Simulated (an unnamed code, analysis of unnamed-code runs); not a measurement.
# Charge state 0 of In_Li in LiF (Fm-3m)

One charge state (0) of a substitutional impurity in LiF (Fm-3m), run in a cell of 64 host atoms with 1 Li taken out and 1 In put in.

Method: plane-wave PAW DFT, PBE; relaxation and single points of a defect supercell, in the unnamed code.

Most raw output is cut from this account.

### Step 1. Set-up

The cell holds 64 atoms: 31 Li, 32 F and 1 In. Cell: a = 8.135 Å, b = 8.135 Å, c = 8.135 Å, α = 90.0°, β = 90.0°, γ = 90.0°. It derives from LiF (space group Fm-3m). Nearest the centre at fractional (0.500, 0.500, 0.500): In57 at 0.00 Å, F31 at 2.03 Å, F61 at 2.03 Å, F53 at 2.03 Å, F63 at 2.03 Å, F62 at 2.03 Å, F46 at 2.03 Å, Li12 at 2.88 Å.

Coordinates:

```xyz
64
Lattice="8.1350 0.0000 0.0000 0.0000 8.1350 0.0000 0.0000 0.0000 8.1350" Properties=species:S:1:pos:R:3 pbc="T T T"
Li    0.0000    0.0000    0.0000
Li    0.0000    2.0337    2.0337
Li    2.0337    0.0000    2.0337
Li    2.0337    2.0337    0.0000
F     0.0000    0.0000    2.0337
F     0.0000    2.0337    0.0000
F     2.0337    0.0000    0.0000
F     2.0337    2.0337    2.0337
Li    0.0000    0.0000    4.0675
Li    0.0000    2.0337    6.1012
Li    2.0337    0.0000    6.1012
Li    2.0337    2.0337    4.0675
F     0.0000    0.0000    6.1012
F     0.0000    2.0337    4.0675
F     2.0337    0.0000    4.0675
F     2.0337    2.0337    6.1012
Li    0.0000    4.0675    0.0000
Li    0.0000    6.1012    2.0337
Li    2.0337    4.0675    2.0337
Li    2.0337    6.1012    0.0000
F     0.0000    4.0675    2.0337
F     0.0000    6.1012    0.0000
F     2.0337    4.0675    0.0000
F     2.0337    6.1012    2.0337
Li    0.0000    4.0675    4.0675
Li    0.0000    6.1012    6.1012
Li    2.0337    4.0675    6.1012
Li    2.0337    6.1012    4.0675
F     0.0000    4.0675    6.1012
F     0.0000    6.1012    4.0675
F     2.0337    4.0675    4.0675
F     2.0337    6.1012    6.1012
Li    4.0675    0.0000    0.0000
Li    4.0675    2.0337    2.0337
Li    6.1012    0.0000    2.0337
Li    6.1012    2.0337    0.0000
F     4.0675    0.0000    2.0337
F     4.0675    2.0337    0.0000
F     6.1012    0.0000    0.0000
F     6.1012    2.0337    2.0337
Li    4.0675    0.0000    4.0675
Li    4.0675    2.0337    6.1012
Li    6.1012    0.0000    6.1012
Li    6.1012    2.0337    4.0675
F     4.0675    0.0000    6.1012
F     4.0675    2.0337    4.0675
F     6.1012    0.0000    4.0675
F     6.1012    2.0337    6.1012
Li    4.0675    4.0675    0.0000
Li    4.0675    6.1012    2.0337
Li    6.1012    4.0675    2.0337
Li    6.1012    6.1012    0.0000
F     4.0675    4.0675    2.0337
F     4.0675    6.1012    0.0000
F     6.1012    4.0675    0.0000
F     6.1012    6.1012    2.0337
In    4.0675    4.0675    4.0675
Li    4.0675    6.1012    6.1012
Li    6.1012    4.0675    6.1012
Li    6.1012    6.1012    4.0675
F     4.0675    4.0675    6.1012
F     4.0675    6.1012    4.0675
F     6.1012    4.0675    4.0675
F     6.1012    6.1012    6.1012
```

The host's dielectric constants go in as inputs: 2.05 for the electrons alone, 11.08 with the ions, from a response run on this crystal (DFPT, PBE) at that run's own cell.

The cell's shortest repeat is 8.1 Å.

### Step 2. Geometry, PBE

Each atom starts 0.05 Å or so off its site in a random direction: a symmetric start keeps its symmetry, and would miss off-centre moves and Jahn–Teller distortions. Forces are taken at the zone centre alone.

Contents of q0.relax_smeared/input.yaml:

```yaml
crystal:
  lattice:
    - [4.06748282, 0.0, 0.0]
    - [0.0, 4.06748282, 0.0]
    - [0.0, 0.0, 4.06748282]
  atoms:
    - { symbol: Li, position: [0.0, 0.0, 0.0] }
    - { symbol: Li, position: [0.0, 0.5, 0.5] }
    - { symbol: Li, position: [0.5, 0.0, 0.5] }
    - { symbol: Li, position: [0.5, 0.5, 0.0] }
    - { symbol: F, position: [0.0, 0.0, 0.5] }
    - { symbol: F, position: [0.0, 0.5, 0.0] }
    - { symbol: F, position: [0.5, 0.0, 0.0] }
    - { symbol: F, position: [0.5, 0.5, 0.5] }
  supercell: [2, 2, 2]
  defects: [{ substitution: { at: 56, symbol: In } }]
basis:
  ecutwfc: 420
  xc_grid: 2
hamiltonian:
  xc: pbe
kpoints:
  mp_grid: { grid: [1, 1, 1] }
scf:
  occupations: { method: fermi_dirac, width: 0.01 }
  max_iter: 60
output:
  forces: true
  charged_corrections: { epsilon: 2.05, static_epsilon: 11.08 }
relax:
  f_tol: 0.01
  max_steps: 80
  random_displacement: { amplitude: 0.05, seed: 3117 }
checkpoint:
  write: "../q0.relax_smeared.run"
  compress: false
  write_wavefunctions: true
  write_every: 100000
```

Run with:

```sh
$ dft run input.yaml --threads 4 --pin off --max-ram 7536MiB --backend cpu --events-out ev --progress --plain --runs-dir out
```

Elapsed: 18 s, on 4 threads of Arm Neoverse V2, shared host; peak memory 0.74 GiB.

Step by step:

| step | energy less that of the first step (eV) | largest force component (eV/Å) |
| --- | --- | --- |
| 1 | 0.0000 | 6.3778 |
| 2 | -3.7690 | 2.8285 |
| 3 | -5.0385 | 0.2198 |
| 4 | -5.1212 | 0.2886 |
| 5 | -5.1392 | 0.2209 |
| 6 | -5.1793 | 0.0126 |
| 7 | -5.1793 | 0.0136 |
| 8 | -5.1804 | 0.0026 |

The atoms that moved most (Å, from the sites as typed, ahead of the random displacement, the mean shift of all atoms taken out):

| atom | dx | dy | dz | length |
| --- | --- | --- | --- | --- |
| F53 | 0.163 | -0.154 | -0.420 | 0.476 |
| F31 | -0.420 | -0.154 | 0.163 | 0.476 |
| F62 | 0.158 | 0.410 | 0.158 | 0.467 |
| In57 | -0.141 | 0.132 | -0.141 | 0.239 |
| F46 | 0.084 | -0.178 | 0.084 | 0.214 |
| F63 | 0.171 | -0.077 | 0.083 | 0.205 |
| F61 | 0.083 | -0.077 | 0.171 | 0.205 |
| Li19 | -0.112 | -0.029 | -0.112 | 0.161 |

The largest force component ends at 0.0026 eV/Å, within the tolerance of 0.01 eV/Å. The energy fell by 5.18 eV, counted from the randomly displaced start.

Neighbours of In57 at the end:

| atom | distance (Å) |
| --- | --- |
| F62 | 2.350 |
| F53 | 2.350 |
| F31 | 2.350 |
| F46 | 2.365 |
| F63 | 2.365 |
| F61 | 2.365 |
| Li19 | 2.841 |
| Li28 | 2.845 |
| Li50 | 2.845 |

### Step 3. Single point on the relaxed structure

This run also reports how far each state near the gap is spread.

Contents of q0.point/input.yaml:

```yaml
crystal:
  checkpoint: "../q0.relax_smeared.run"
  host: checkpoint
basis:
  ecutwfc: 420
  xc_grid: 2
hamiltonian:
  xc: pbe
kpoints:
  mp_grid: { grid: [1, 1, 1] }
scf:
  occupations: { method: fermi_dirac, width: 0.01 }
  max_iter: 60
output:
  forces: true
  eigenvalues: true
  charged_corrections:
    epsilon: 2.05
    static_epsilon: 11.08
    defect_position: [0.5, 0.5, 0.5]
  eigenstates: { localisation: true }
  populations: true
  band_densities: [{ bands: [v1, v1] }, { bands: [c1, c1] }]
  write_density: true
  write_potential: true
  volumetric_format: npy
  elf: true
checkpoint:
  read: "../q0.relax_smeared.run"
  write: "../q0.point.run"
  compress: false
  write_wavefunctions: false
  write_every: 100000
```

Run time: 2.3 s. Hardware: 4 threads; peak memory 0.67 GiB.

From eigenstates.tsv, first k-point; energies on the run's zero. The participation number counts the atoms that a state is spread over, of 64; bands count from 0.

| spin | band | energy (eV) | occupation | participation | largest share on | share |
| --- | --- | --- | --- | --- | --- | --- |
| both | 159 | 1.178 | 2.00 | 20.3 | F22 | 0.11 |
| both | 160 | 1.264 | 2.00 | 31.6 | F6 | 0.05 |
| both | 161 | 1.274 | 2.00 | 10.5 | F47 | 0.12 |
| both | 162 | 1.396 | 2.00 | 12.5 | F14 | 0.13 |
| both | 163 | 1.403 | 2.00 | 11.2 | F29 | 0.17 |
| both | 164 | 5.572 | 2.00 | 5.0 | In57 | 0.40 |
| both | 165 | 9.888 | 0.00 | 9.6 | In57 | 0.27 |
| both | 166 | 10.008 | 0.00 | 9.7 | In57 | 0.27 |
| both | 167 | 10.022 | 0.00 | 9.7 | In57 | 0.27 |
| both | 168 | 10.644 | 0.00 | 57.8 | In57 | 0.03 |
| both | 169 | 11.805 | 0.00 | 44.0 | F24 | 0.04 |

Under PBE at the zone centre alone, the highest filled state is spread over 5 of 64 atoms, and the lowest empty one, 4.32 eV above it, is spread over 10 of 64 atoms.

Löwdin populations of the atoms near the centre, and their excess over far atoms of the same element, which can also hold differences between inequivalent host sites (the log counts sites from 0):

| atom | distance from the centre (Å) | electrons | excess |
| --- | --- | --- | --- |
| In57 | 0.24 | 12.598 | - |
| F63 | 2.21 | 7.656 | -0.070 |
| F46 | 2.21 | 7.657 | -0.070 |
| F61 | 2.21 | 7.656 | -0.070 |
| F62 | 2.46 | 7.666 | -0.060 |
| F53 | 2.46 | 7.666 | -0.060 |
| F31 | 2.46 | 7.667 | -0.060 |
| Li44 | 2.96 | 2.220 | 0.002 |

Smooth density of the highest filled band in the ac plane at fractional y = 0.500, through the centre, with atoms of Li and F and In within 0.45 Å of it.

Values in Å⁻³, 12 rows by 16 columns, each cell a mean:
```
 0.00  0.00  0.00  0.00  0.00  0.00  0.00  0.00  0.00  0.00  0.00  0.00  0.00  0.00  0.00  0.00
 0.00  0.00  0.00  0.00  0.00  0.00  0.00  0.01  0.03  0.01  0.00  0.00  0.00  0.00  0.00  0.00
 0.00  0.00  0.00  0.00  0.00  0.00  0.00  0.05  0.15  0.01  0.00  0.00  0.00  0.00  0.00  0.00
 0.01  0.00  0.00  0.00  0.00  0.00  0.00  0.03  0.09  0.01  0.00  0.00  0.00  0.00  0.00  0.00
 0.00  0.01  0.01  0.01  0.00  0.01  0.05  0.06  0.05  0.03  0.01  0.00  0.00  0.01  0.00  0.00
 0.00  0.02  0.09  0.25  0.13  0.03  0.10  0.00  0.01  0.07  0.02  0.10  0.13  0.06  0.01  0.00
 0.00  0.01  0.01  0.05  0.03  0.05  0.11 -0.02  0.00  0.09  0.03  0.03  0.04  0.01  0.00  0.00
 0.00  0.00  0.00  0.00  0.01  0.04  0.09  0.09  0.07  0.05  0.02  0.00  0.00  0.00  0.00  0.00
 0.00  0.00  0.00  0.00  0.00  0.01  0.01  0.03  0.12  0.02  0.00  0.00  0.00  0.00  0.00  0.00
 0.00  0.00  0.00  0.00  0.00  0.00  0.00  0.06  0.27  0.03  0.00  0.00  0.00  0.00  0.00  0.00
 0.00  0.00  0.00  0.00  0.00  0.00  0.00  0.01  0.06  0.02  0.00  0.00  0.00  0.00  0.00  0.00
 0.00  0.00  0.00  0.00  0.00  0.00  0.00  0.00  0.00  0.00  0.00  0.01  0.00  0.00  0.00  0.00
```
Columns run along a (8.1 Å), rows up along c (8.1 Å). Atoms in or near the plane, at fractional coordinates: Li at (0.00, 0.00), Li at (0.24, 0.24), F at (0.00, 0.25), F at (0.25, 0.00), Li at (0.99, 0.49), Li at (0.23, 0.76), F at (0.00, 0.76), F at (0.20, 0.52), Li at (0.49, 0.99), Li at (0.76, 0.23), F at (0.52, 0.20), F at (0.76, 0.00), In at (0.48, 0.48), Li at (0.76, 0.76) and more.

Smooth density of the lowest empty band in the ac plane at fractional y = 0.500, through the centre, with atoms of Li and F and In within 0.45 Å of it.

Ten steps, logarithmic in the rise over the least value, from '_' (0.00 Å⁻³) to '@' (0.22 Å⁻³), each cell a mean:
```
__________--::____......__________..__________
__________..____..::::::::....________________
______________..::::------::..________________
____________....::::--====......______________
..__________..::::....++++::__..__::::________
________....__::::__++@@@@++..::::::::______..
________..____..::..--####----==--::__________
______....____..::----====++++++==::....______
______....____..--==**####%%##++--..__......__
______..::..____::==++**%%%%%%++--++::::::..__
..____::##**::____..==####%%##==##@@++==--::__
::..__==%%##--::--..**%%##**##==##@@++==--::..
______::==----++++==****==++**----++..----::..
__________::++**##**==....====--..__..::::::..
________::==**######++--__::--::::::::::::..__
________..--++**##**++::____......::::....____
..______..::==++**++------__________....____::
..____..--==::--==::--##**..______..______..--
____....::--....::__==%%##::........__________
______......________::==::......______________
________..____________________________________
______________________..______________________
__________....________::..__________..________
```
Columns run along a (8.1 Å), rows up along c (8.1 Å). Atoms in or near the plane, at fractional coordinates: Li at (0.00, 0.00), Li at (0.24, 0.24), F at (0.00, 0.25), F at (0.25, 0.00), Li at (0.99, 0.49), Li at (0.23, 0.76), F at (0.00, 0.76), F at (0.20, 0.52), Li at (0.49, 0.99), Li at (0.76, 0.23), F at (0.52, 0.20), F at (0.76, 0.00), In at (0.48, 0.48), Li at (0.76, 0.76) and more.

ELF in the ac plane at fractional y = 0.500, through the centre, with atoms of Li and F and In within 0.45 Å of it. It is the smooth field of the valence electrons, not physical close to the nuclei.

Values in units of 1e-1, 12 rows by 16 columns, each cell a mean:
```
4.6 0.8 5.0 7.6 7.5 6.3 0.9 4.6 5.0 0.5 3.4 7.5 7.4 7.2 1.9 2.9
5.7 3.4 0.9 2.4 2.7 1.3 1.8 5.1 6.0 4.5 1.1 2.0 2.9 1.6 2.1 5.3
6.8 7.2 1.5 7.3 6.8 0.7 5.1 7.7 6.5 7.8 2.6 4.6 8.2 1.8 5.9 7.4
7.4 5.0 0.7 3.6 3.3 0.4 2.7 5.9 6.6 5.6 1.4 2.1 4.1 0.8 4.1 7.4
1.6 1.4 5.0 6.3 4.4 1.2 1.8 2.1 2.0 1.3 1.0 4.3 5.8 4.4 1.1 1.5
4.9 3.3 7.8 6.8 7.1 1.9 2.6 1.1 1.3 2.4 2.3 7.5 6.6 7.8 2.8 5.1
4.3 1.7 6.8 7.4 5.1 1.8 2.8 0.8 1.0 2.7 1.8 6.4 7.6 7.2 1.8 4.5
4.3 2.2 1.0 1.6 0.9 2.0 3.0 2.4 2.1 1.8 0.9 1.4 2.4 1.4 1.5 3.9
7.1 7.1 1.4 5.5 5.7 0.6 1.8 4.8 6.0 5.4 1.7 3.4 6.2 1.2 5.6 7.6
7.4 6.7 1.1 5.3 5.4 0.5 3.9 7.8 6.7 7.8 3.3 3.6 6.7 1.4 4.8 7.6
3.0 1.4 1.7 4.1 4.5 2.3 1.4 5.0 6.2 5.1 1.4 3.0 4.2 3.0 1.0 2.5
7.2 1.3 5.8 7.5 7.1 6.9 1.2 4.5 4.9 0.6 3.7 7.7 6.8 7.7 2.3 4.9
```
Columns run along a (8.1 Å), rows up along c (8.1 Å). Atoms in or near the plane, at fractional coordinates: Li at (0.00, 0.00), Li at (0.24, 0.24), F at (0.00, 0.25), F at (0.25, 0.00), Li at (0.99, 0.49), Li at (0.23, 0.76), F at (0.00, 0.76), F at (0.20, 0.52), Li at (0.49, 0.99), Li at (0.76, 0.23), F at (0.52, 0.20), F at (0.76, 0.00), In at (0.48, 0.48), Li at (0.76, 0.76) and more.

### Step 4. One more run at this charge

A result that moves with a numerical setting isn't converged in it, so settings are changed against the first run's last step.

Contents of q0.try0/input.yaml:

```yaml
crystal:
  lattice:
    - [8.13496564, 0.0, 0.0]
    - [0.0, 8.13496564, 0.0]
    - [0.0, 0.0, 8.13496564]
  atoms:
    - { symbol: Li, position: [4.921e-05, 0.00085913, 0.0002777] }
    - { symbol: Li, position: [-0.00138294, 0.24607995, 0.25081651] }
[... 9 atom lines left out ...]
    - { symbol: Li, position: [0.23194207, 0.2447927, 0.50448694] }
[... 18 atom lines left out ...]
    - { symbol: F, position: [0.19835459, 0.48195259, 0.52019738] }
[... 2 atom lines left out ...]
    - { symbol: Li, position: [0.50425533, 0.2447754, 0.23217211] }
[... 7 atom lines left out ...]
    - { symbol: Li, position: [0.50331093, 0.24272741, 0.75812328] }
[... 1 atom line left out ...]
    - { symbol: Li, position: [0.75789063, 0.24272266, 0.50354944] }
[... 1 atom line left out ...]
    - { symbol: F, position: [0.51026968, 0.22902462, 0.51050788] }
[... 6 atom lines left out ...]
    - { symbol: F, position: [0.51996286, 0.48191281, 0.19860327] }
[... 3 atom lines left out ...]
    - { symbol: In, position: [0.48268626, 0.51712004, 0.48291556] }
[... 1 atom line left out ...]
    - { symbol: Li, position: [0.75802129, 0.49778145, 0.75825488] }
[... 1 atom line left out ...]
    - { symbol: F, position: [0.51015029, 0.49139528, 0.77125173] }
    - { symbol: F, position: [0.51943791, 0.80127112, 0.5196659] }
    - { symbol: F, position: [0.77100729, 0.49136844, 0.51041101] }
    - { symbol: F, position: [0.75378467, 0.75326147, 0.75402028] }
  host:
    repeats: [2, 2, 2]
    atoms:
      - { symbol: Li, position: [0.0, 0.0, 0.0] }
      - { symbol: Li, position: [0.0, 0.5, 0.5] }
      # ... 6 more atoms of the perfect host
basis:
  ecutwfc: "350 eV"
  xc_grid: 2
hamiltonian:
  xc: pbe
kpoints:
  mp_grid: { grid: [1, 1, 1] }
scf:
  occupations: { method: gaussian, width: 0.05 }
  max_iter: 60
output:
  forces: true
  eigenvalues: true
  charged_corrections:
    epsilon: 2.05
    static_epsilon: 11.08
    defect_position: [0.5, 0.5, 0.5]
```

Elapsed: 3.1 s, on 4 threads; peak memory 0.57 GiB; 11 s of CPU time.

The run converged with other settings, drawn as a test and not checked for convergence; the results below rest on the first set.

What was changed: scf.occupations.method = "gaussian" (was "fermi_dirac"), scf.occupations.width = 0.05 (was 0.01) and basis.ecutwfc = "350 eV" (was 420).

Its energy stands 3.509 eV above that of the sound run.

From the caveats of place-levels on the PBE run of this state at the zone centre alone, each cut to its opening words:

- charge 0: its only k-point is the zone centre, where a defect's energies can be off by tenths of an eV or more
- charge 0: its alignment with the host at atomic sites is doubtful: the mean over the far sites moves by -0.0838 eV from their farther parts to their nearer, more than [...]
- charge 0: the far atoms show a dipole or second moment of the defect's charge, for which the correction takes or leaves out 0.162 eV: further moments aren't read, and [...]

### Step 5. Outcome

| Quantity | Value |
| --- | --- |
| charge | 0 |
| total moment | none, the run has no spin polarisation |
| energy gained in the first finished relaxation of this state as set up | 5.18 eV, from the randomly displaced start |
| largest displacement from the ideal sites | 0.48 Å |
| neighbours of In57 | F 2.35, F 2.35, F 2.35, F 2.37, F 2.37, F 2.37 Å |
| move of In57 off its site | 0.24 Å |
| highest filled state at the first k-point | spread over 5 of 64 atoms |
| lowest empty state at the first k-point | 4.32 eV above it, spread over 10 of 64 atoms |

At charge 0 the cell relaxes by 5.18 eV from its start (a figure that depends in part on that start) in its first finished relaxation; after the last one (PBE) atoms stand up to 0.48 Å from the ideal sites; at the first k-point the highest filled state is spread over 5 of 64 atoms and the lowest empty one lies 4.32 eV above it. place-levels (PBE) holds charge 0 at 0 μB, and puts (+1/0) at 4.45 eV above the valence top, with a gap of 8.83 eV. The energy fell by 5.180 eV from the randomly displaced start; against the sites as typed, F53 ends farthest off, by 0.48 Å, once the mean shift is taken out. Limits: sampling at the zone centre alone can move energies of charged and open-shell states by tenths of an eV or more in cells of this size; the images are only 8.1 Å apart; PBE makes the gap too small and tends to spread out bound carriers; spin–orbit coupling, which can matter with heavy atoms, is left out.

[Logs are printed without paths, hosts, clocks, repeated set-up lines and the standing remarks that a program may print on its own settings, such as how far it seeks lower states.]

[Hosts, paths, dates, database ids (printed as entryN), source tags and the programs' standing remarks are cut or masked in the printed files.]

[A defect's name tells the site on which it was built; relaxed atoms can leave that site.]

[For some hosts the program warned that the k-mesh of the response run may be too coarse for force constants and the static dielectric constant; such warnings are not shown here.]
